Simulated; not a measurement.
# SiC (P6_3mc):Ge_Si, thermodynamic levels from a 108-atom cell

Charge states of Ge_Si in SiC (P6_3mc), set against the band edges. Model: a cell of 108 host atoms with 1 Si taken out and 1 Ge put in.

Main program and level: unnamed code; place-levels on r2SCAN runs: charge-transition levels and formation energies with image-charge correction and potential alignment at the atomic sites; PAW set soft_1.

Experimental background.

“Charge spill-out and work function of few-layer graphene on SiC(0001)” (2018, arxiv:1806.04908) quotes from earlier work for SiC, 6H (bulk crystal, literature): band gap (indirect gap, experimental literature value) 3.03 eV [Literature value cited in passing in the theory part; temperature and measurement method …].

## 1. Starting point

The cell holds 108 atoms: 53 Si, 54 C and 1 Ge. Its edges and angles: a = 9.236 Å, b = 9.236 Å, c = 15.108 Å, α = 90.0°, β = 90.0°, γ = 120.0°. It derives from SiC (space group P6_3mc). Nearest the centre at fractional (0.667, 0.667, 0.500): Ge101 at 0.00 Å, C71 at 1.89 Å, C107 at 1.89 Å, C59 at 1.89 Å, C104 at 1.89 Å, Si77 at 3.08 Å, Si53 at 3.08 Å, Si5 at 3.08 Å.

The host's dielectric constants go in as inputs: (7.09, 7.09, 7.35) for the electrons alone, (10.43, 10.43, 10.95) with the ions, computed on the host (DFPT, PBEsol, on the r2SCAN cell), and a cell off the functional's own equilibrium shifts the ionic part.

The cell's shortest repeat is 9.2 Å.

## 2. The runs of each charge state

A transition level is the Fermi level at which two charge states cost the same, so each charge needs its own total energy, at its own relaxed structure.

Random displacements of about 0.05 Å break the site symmetry at the start, so that the relaxation can reach a distorted minimum if there is one. Forces are taken at one point at (¼, ¼, ¼). The cell holds 1 electron more than the neutral one, with a uniform background that keeps it neutral on the whole. The electron count is odd, so at least one spin is unpaired; this run locks the moment at 1 μB.

The sampling was tested on the host first: at the k-points planned (1x1x1 shifted 0.25 0.25 0.25) its energy lies -0.041 eV an atom from the dense-mesh value, a large miss, so this sampling is coarse for the host.

One state's input; the others differ in charge, spin, start and seed, and in occupations where the table says so.

Contents of qm1_M1.relax/input.yaml:

```yaml
crystal:
  lattice:
    - [9.23599493, 0.0, 0.0]
    - [-4.61799746, 7.99860624, 0.0]
    - [0.0, 0.0, 15.1078644]
  atoms:
    - { symbol: Si, position: [0.11111111, 0.22222222, 0.8329854] }
    - { symbol: Si, position: [0.22222222, 0.11111111, 0.3329854] }
[... 2 atom lines left out ...]
    - { symbol: Si, position: [0.0, 0.0, 0.49972248] }
[... 17 atom lines left out ...]
    - { symbol: C, position: [0.22222222, 0.44444444, 0.54152848] }
[... 5 atom lines left out ...]
    - { symbol: Si, position: [0.0, 0.66666667, 0.49972248] }
[... 20 atom lines left out ...]
    - { symbol: Si, position: [0.55555556, 0.44444444, 0.3329854] }
    - { symbol: Si, position: [0.55555556, 0.44444444, 0.66650102] }
[... 1 atom line left out ...]
    - { symbol: Si, position: [0.33333333, 0.33333333, 0.49972248] }
[... 5 atom lines left out ...]
    - { symbol: C, position: [0.55555556, 0.44444444, 0.54152848] }
[... 2 atom lines left out ...]
    - { symbol: Si, position: [0.55555556, 0.77777778, 0.3329854] }
    - { symbol: Si, position: [0.55555556, 0.77777778, 0.66650102] }
[... 1 atom line left out ...]
    - { symbol: Si, position: [0.33333333, 0.66666667, 0.49972248] }
[... 5 atom lines left out ...]
    - { symbol: C, position: [0.55555556, 0.77777778, 0.54152848] }
[... 5 atom lines left out ...]
    - { symbol: Si, position: [0.66666667, 0.0, 0.49972248] }
[... 5 atom lines left out ...]
    - { symbol: C, position: [0.88888889, 0.11111111, 0.54152848] }
[... 5 atom lines left out ...]
    - { symbol: Si, position: [0.66666667, 0.33333333, 0.49972248] }
[... 5 atom lines left out ...]
    - { symbol: C, position: [0.88888889, 0.44444444, 0.54152848] }
[... 2 atom lines left out ...]
    - { symbol: Si, position: [0.88888889, 0.77777778, 0.3329854] }
    - { symbol: Si, position: [0.88888889, 0.77777778, 0.66650102] }
[... 1 atom line left out ...]
    - { symbol: Ge, position: [0.66666667, 0.66666667, 0.49972248] }
[... 2 atom lines left out ...]
    - { symbol: C, position: [0.66666667, 0.66666667, 0.37436694] }
[... 2 atom lines left out ...]
    - { symbol: C, position: [0.88888889, 0.77777778, 0.54152848] }
    - { symbol: C, position: [0.77777778, 0.88888889, 0.04152848] }
  host:
    repeats: [3, 3, 1]
    atoms:
      - { symbol: Si, position: [0.33333333, 0.66666667, 0.8329854] }
      - { symbol: Si, position: [0.66666667, 0.33333333, 0.3329854] }
      # ... 10 more atoms of the perfect host
total_charge: -1
basis:
  ecutwfc: 500
  xc_grid: 2
hamiltonian:
  xc: r2scan
  pseudopotentials: { kind: paw, paw: { folder: soft_1 } }
kpoints:
  mp_grid: { grid: [1, 1, 1], shift: [0.25, 0.25, 0.25] }
magnetization:
  spin_polarized: true
  initial_magnetization: 1
  spin_locking: { lock_magnetization: hard }
scf:
  occupations: { method: fixed }
  max_iter: 60
output:
  forces: true
  charged_corrections:
    epsilon: [7.09, 7.09, 7.35]
    static_epsilon: [10.43, 10.43, 10.95]
    defect_position: [0.666667, 0.666667, 0.499722]
relax:
  f_tol: 0.02
  max_steps: 80
  random_displacement: { amplitude: 0.05, seed: 9774 }
checkpoint:
  write: "../qm1_M1.relax.run"
  compress: false
  write_wavefunctions: true
  write_every: 100000
```

Launch:

```
$ dft run input.yaml --threads 4 --pin off --max-ram 15073MiB --backend cpu --events-out ev --progress --plain --runs-dir out
```

Defect states can disperse in a cell of this size, so the energy is taken again at a 2×2×2 shifted mesh, on the relaxed structure.

The run of this state that the levels use, under r2SCAN:

Contents of qm1_M1.point/input.yaml:

```yaml
crystal:
  checkpoint: "../qm1_M1.relax.run"
  host: checkpoint
total_charge: -1
basis:
  ecutwfc: 500
  xc_grid: 2
hamiltonian:
  xc: r2scan
  pseudopotentials: { kind: paw, paw: { folder: soft_1 } }
kpoints:
  mp_grid: { grid: [2, 2, 2], shift: [0.5, 0.5, 0.5] }
magnetization:
  spin_polarized: true
  initial_magnetization: 1
  spin_locking: { lock_magnetization: hard }
scf:
  occupations: { method: fermi_dirac, width: 0.01 }
  max_iter: 60
output:
  forces: true
  eigenvalues: true
  charged_corrections:
    epsilon: [7.09, 7.09, 7.35]
    static_epsilon: [10.43, 10.43, 10.95]
    defect_position: [0.666667, 0.666667, 0.499722]
  eigenstates: { localisation: true }
  populations: true
  efg: {}
  band_densities: [{ bands: [v1, v1] }, { bands: [c1, c1] }]
  write_density: true
  write_potential: true
  volumetric_format: npy
checkpoint:
  read: "../qm1_M1.relax.run"
  write: "../qm1_M1.point.run"
  compress: false
  write_wavefunctions: false
  write_every: 100000
```

Relaxations under r2SCAN at one point at (¼, ¼, ¼); times on 4 threads of Arm Neoverse V1, shared host:

| charge | moment (μB) | occupations | outcome | steps | largest displacement against the far atoms (Å) | time |
| --- | --- | --- | --- | --- | --- | --- |
| −1 | 1 | fixed | converged | 5 | 0.07 | 7.2 min |
| 0 | 0 | fixed | converged | 6 | 0.07 | 3.2 min |
| +1 | 1 | fixed | converged | 6 | 0.08 | 7.5 min |

Single points under r2SCAN at a 2×2×2 shifted mesh; times on 4 threads of Arm Neoverse V1, shared host:

| charge | moment (μB) | occupations | outcome | time |
| --- | --- | --- | --- | --- |
| −1 | 1 | fermi-dirac | converged | 10 min |
| 0 | 0 | fermi-dirac | converged | 3.9 min |
| +1 | 1 | fermi-dirac | converged | 8.3 min |

Distances (Å) from Ge101 to the nearest atoms after relaxation with r2SCAN:

| charge | moment (μB) | 1. | 2. | 3. | 4. | 5. | 6. |
| --- | --- | --- | --- | --- | --- | --- | --- |
| −1 | 1 | C 1.95 | C 1.96 | C 1.96 | C 1.96 | Si 3.09 | Si 3.09 |
| 0 | 0 | C 1.95 | C 1.95 | C 1.95 | C 1.96 | Si 3.09 | Si 3.09 |
| +1 | 1 | C 1.95 | C 1.95 | C 1.95 | C 1.96 | Si 3.09 | Si 3.09 |

## 3. Placing the levels, r2SCAN

A charged cell interacts with its images and the background, and its potential has another zero than the host's. place-levels removes the first by a point-charge model, screened by the static dielectric constant since the ions have relaxed around the charge, and the second by comparing potentials at atoms far from the defect.

The host is a run of the defect-free crystal in the same cutoffs, grids and k-points, so that basis and sampling errors cancel in part in the differences. The host is run in a cell of 12 atoms on a matching mesh. Its band edges are searched through the zone by a band path, so the gap is smaller than, or equal to, that on the mesh. Chemical potentials are energies per atom of Si (diamond) and Ge (diamond), run with the same functional and cutoff.

Contents of levels.point.yaml:

```yaml
host:
  run: host.point.run
states: [qm1_M1.point.run, q0.point.run, qp1_M1.point.run]
geometry_from:
  qm1_M1.point.run: qm1_M1.relax.run
  q0.point.run: q0.relax.run
  qp1_M1.point.run: qp1_M1.relax.run
  host.point.run: host.relax.run
chemical_potentials:
  Si:
    energy: -639.06578
    dataset: <sha256 of the dataset>
  Ge:
    energy: -4302.915218
    dataset: "<sha256 of the dataset>"
epsilon: [7.09, 7.09, 7.35]
static_epsilon: [10.43, 10.43, 10.95]
vertical:
  - { from: qm1_M1.point.run, to: qm1_M1.point_neutral.run }
  - { from: qp1_M1.point.run, to: qp1_M1.point_neutral.run }
```

Launch:

```
$ dft place-levels levels.point.yaml -- --threads 4 --pin off --max-ram 15073MiB
```

Numbers of over 12 decimals in the logs are rounded to 6 here.

The log of the run:

```text
[... repeated set-up lines and file paths are left out, and long positions are rounded to six places ...]
(+1/0) 0.000 eV above the valence edge (-0.233 eV without the band-filling correction), 2.368 eV under the conduction edge
(0/-1) 2.399 eV above the valence edge (+2.782 eV without the band-filling correction), in the conduction band
formation energy of charge +1: +1.395 eV with the Fermi level at the valence edge
formation energy of charge 0: +1.395 eV with the Fermi level at the valence edge
formation energy of charge -1: +3.794 eV with the Fermi level at the valence edge
vertical -1 to 0: no energy, since no alignment is typed
  the change from vertical[0].from (qm1_M1.point.run) to vertical[0].to (qm1_M1.point_neutral.run): by its potential at epsilon [7.09, 7.09, 7.35] it is spread over the cell along a vector, with an rms radius of about 8.1 Å (3.9 3.9 6.0 Å across the planes of [...]
vertical +1 to 0: no energy, since no alignment is typed
  the change from vertical[1].from (qp1_M1.point.run) to vertical[1].to (qp1_M1.point_neutral.run): by its potential at epsilon [7.09, 7.09, 7.35] it stands at 0.547 0.787 0.548, with an rms radius of about 8.0 Å (3.7 3.7 6.1 Å across the planes of the cell's [...]
  edges by r2scan, gap 2.368 eV; the host is sampled to repeats of 18.47 Å
  the defect's cells are sampled to repeats of 18.47 Å, like sampling
  charge +1: -51803.5882 eV with its correction of +0.138 eV, at epsilon [10.43, 10.43, 10.95], aligned at sites: -0.0290 eV, mean over 73 atomic sites at or beyond 4.62 Å from the host's site at [0.6663, 0.6671, 0.4997] by the defect at [0.6667, 0.6667, [...]
  states[2] (qp1_M1.point.run): levels filled in part (TS 0.004 eV): its energy is of no whole electron's
  charge 0: +0.000 eV for its dipole among its images, +0.000 omitted
  charge -1: -51782.1711 eV with its correction of +0.030 eV, at epsilon [10.43, 10.43, 10.95], aligned at sites: +0.1370 eV, mean over 73 atomic sites at or beyond 4.62 Å from the host's site at [0.6663, 0.6671, 0.4997] by the defect at [0.6667, 0.6667, [...]
  states[0] (qm1_M1.point.run): levels filled in part (TS 0.004 eV): its energy is of no whole electron's
  of states[2] (qp1_M1.point.run): it parts from the run at its places by a charge that spreads by about 3.7 Å along one vector (1.4 Å or more is wide), by its potential at epsilon [7.09, 7.09, 7.35], taken for that of held ions (one typed too small widens [...]
  of states[0] (qm1_M1.point.run): it parts from the run at its places by a charge that spreads by about 3.9 Å along one vector (1.4 Å or more is wide), by its potential at epsilon [7.09, 7.09, 7.35], taken for that of held ions (one typed too small widens [...]
  vertical[0].from (qm1_M1.point.run): levels filled in part (TS 0.004 eV): its energy is of no whole electron's
  of vertical[0].from (qm1_M1.point.run): its sublattices stand up to 0.0112 Å off the host's, which by the two runs' forces adds about +0.02 eV to its energy against the host's, and moves the band edges: relax the crystal first, and build the cells on it; [...]
  vertical[1].from (qp1_M1.point.run): levels filled in part (TS 0.004 eV): its energy is of no whole electron's
  of vertical[1].from (qp1_M1.point.run): its moments are held at its close (magnetization.spin_locking), by a field of 0.059 eV a Bohr magneton, and its energy and levels are of the state that this holds: a run that lets them go can end lower; [...]
```

The job ended after 0.47 s (4 threads of Arm Neoverse V1, shared host).

Levels between the charges placed, in eV above the valence top:

|  | gap (eV) | (+1/0) | (0/−1) |
| --- | --- | --- | --- |
| r2SCAN | 2.37 | 0.00 | 2.40 |

Corrections by state:

| charge | moment (μB) | image terms and alignment (eV) | band filling (eV) | ε used | over the lowest of its charge, as the program ranks them, band filling apart (eV) |
| --- | --- | --- | --- | --- | --- |
| +1 | 1.0 | 0.138 | -0.233 | principal values (10.43, 10.43, 10.95) | 0.000 |
| 0 | 0.0 | 0.000 | - | - | 0.000 |
| −1 | 1.0 | 0.030 | -0.383 | principal values (10.43, 10.43, 10.95) | 0.000 |

The charged structures listed were also run neutral, and place-levels reads from each pair, by the potential or the spins, how wide the charge is by which they differ; that can be the carrier of either run.

| charge | rms radius (Å) | spread where it is widest against the cell (Å) | wide from (Å) | reading |
| --- | --- | --- | --- | --- |
| +1 | 8.0 | 3.67 | 1.39 | wide |
| −1 | 8.1 | 3.86 | 1.39 | wide |

The neutral runs of these pairs need not share the spin of the lowest neutral state, and very wide values only mean spread over the cell.

From the program's caveats on the states, each cut to its opening words:

- charge +1 (1 μB): it parts from the run at its places by a charge that spreads by about 3.7 Å along one vector (1.4 Å or more is wide), by its potential at epsilon [7.09, 7.09, [...]
- charge +1 (1 μB): a band-filling correction moves a carrier to the host's band edge, which changes its energy by -0.233 eV
- charge +1 (1 μB): its alignment with the host at atomic sites is doubtful: the mean over the far sites moves by +0.0891 eV from their farther parts to their nearer, more than [...]
- charge +1 (1 μB): its moments are held at its close (magnetization.spin_locking), by a field of 0.059 eV a Bohr magneton, and its energy and levels are of the state that this [...]
- charge +1 (1 μB), −1 (1 μB): flagged: stability check not made
- charge −1 (1 μB): it parts from the run at its places by a charge that spreads by about 3.9 Å along one vector (1.4 Å or more is wide), by its potential at epsilon [7.09, 7.09, [...]
- charge −1 (1 μB): a band-filling correction moves a carrier to the host's band edge, which changes its energy by -0.383 eV
- charge −1 (1 μB): its alignment with the host at atomic sites is doubtful: the mean over the far sites moves by -0.0856 eV from their farther parts to their nearer, more than [...]
- charge −1 (1 μB): the host's ions (past the first shell or, of a walk that freed a part, those that it held) aren't shown at rest: they stand up to 0.025 Å off their sites, 0.62 [...]
- charge −1 (1 μB): its sublattices stand up to 0.0112 Å off the host's, which by the two runs' forces adds about +0.02 eV to its energy against the host's, and moves the band [...]
- charge −1 (1 μB): its moments are held at its close (magnetization.spin_locking), by a field of 0.045 eV a Bohr magneton, and its energy and levels are of the state that this [...]

Formation energies (eV), elemental references (Δμ(Si) = 0.00 eV, Δμ(Ge) = 0.00 eV):

| charge | Fermi level at the valence top | at the conduction bottom |
| --- | --- | --- |
| +1 | 1.39 | 3.76 |
| 0 | 1.39 | 1.39 |
| −1 | 3.79 | 1.43 |

## 4. The same at the relaxations' own k-points

The relaxations' own energies give the levels at their sampling, for comparison.

Contents of levels.relax_mesh.yaml:

```yaml
host:
  run: host.relax.run
states: [qm1_M1.relax.run, q0.relax.run, qp1_M1.relax.run]
chemical_potentials:
  Si:
    energy: -639.06578
    dataset: <sha256 of the dataset>
  Ge:
    energy: -4302.915218
    dataset: "<sha256 of the dataset>"
```

Launch:

```
$ dft place-levels levels.relax_mesh.yaml -- --threads 4 --pin off --max-ram 15073MiB
```

The log of the run:

```text
(+1/0) 0.021 eV beneath the valence edge (-0.349 eV without the band-filling correction), in the valence band
[...]
formation energy of charge +1: +1.404 eV with the Fermi level at the valence edge
formation energy of charge 0: +1.383 eV with the Fermi level at the valence edge
formation energy of charge -1: +3.807 eV with the Fermi level at the valence edge
  edges by r2scan, gap 2.378 eV; the host is sampled to repeats of 16.00 Å
[... the lines on each state left out ...]
```

It took 0.15 s on 4 threads.

Levels between neighbouring charges, in eV above the valence top:

|  | gap (eV) | (+1/0) | (0/−1) |
| --- | --- | --- | --- |
| one point at (¼, ¼, ¼) | 2.38 | -0.02 | 2.42 |
| a 2×2×2 shifted mesh | 2.37 | 0.00 | 2.40 |

Going from one point at (¼, ¼, ¼) to a 2×2×2 shifted mesh moves formation energies against the elements by up to 0.01 eV; band-filling terms, which differ between samplings, are in these energies.

## 5. Outcome

```json
{
  "gap of the host": "2.37 eV (r2SCAN)",
  "level (plus 1/0)": "0.00 eV above the valence top (-0.23 eV above the valence top without the band-filling term)",
  "level (0/minus 1)": "2.40 eV above the valence top, past the conduction bottom (2.78 eV above the valence top without the band-filling term)",
  "lowest of the charges placed, just above the valence top (0.02 eV)": "0",
  "lowest of the charges placed, just below the conduction bottom (0.02 eV)": "0",
  "lowest formation energy at mid-gap of the charges run, elemental references": "1.39 eV"
}
```

Of the charges placed (−1, 0 and +1), 0 is the lowest from 0.02 eV above the valence top to 0.02 eV below the conduction bottom, a gap of 2.37 eV. States placed: +1 at 1 μB; 0 at 0 μB; −1 at 1 μB. Other spin states or structures, where not listed, weren't placed. The program finds carriers beyond a band edge of the host and adds a band-filling term at charge −1 (-0.38 eV) and +1 (-0.23 eV); steps to such a charge show no bound level, and a defect level inside a band would be read the same way. Ge is taken at its element; compounds, which aren't counted here, bound the chemical potentials and would shift these formation energies. Going from one point at (¼, ¼, ¼) to a 2×2×2 shifted mesh moves formation energies against the elements by up to 0.01 eV; band-filling terms, which differ between samplings, are in these energies. The program doubts the alignment of potentials for at least one state, a sign that the cell is small. What this leaves open: r2SCAN makes the gap too small and tends to spread out bound carriers; force components of up to 0.20 eV/Å remain in a run at the final settings.

Comparison with the measured values:

```
                             quantity  measured           r2SCAN
band gap (least gap of the host) (eV)      3.03  2.37 (-0.66 eV)
```

Measured values from arxiv:1806.04908 (2018).

Verdict: The band gap is off by -0.66 eV: a clear miss. Local and semilocal functionals usually give gaps below the measured ones. Zero-point and thermal motion shift the measured gap.

[Logs are printed without paths, hosts, clocks, repeated set-up lines and the standing remarks that a program may print on its own settings, such as how far it seeks lower states.]

[Hosts, paths, dates, database ids (printed as entryN), source tags and the programs' standing remarks are cut or masked in the printed files.]

[Where a table of states has a column of steps, it counts the stored structures, which are thinned; the runs took as many ionic steps or more.]

[A defect's name tells the site on which it was built; relaxed atoms can leave that site.]

[For some hosts the program warned that the k-mesh of the response run may be too coarse for force constants and the static dielectric constant; such warnings are not shown here.]
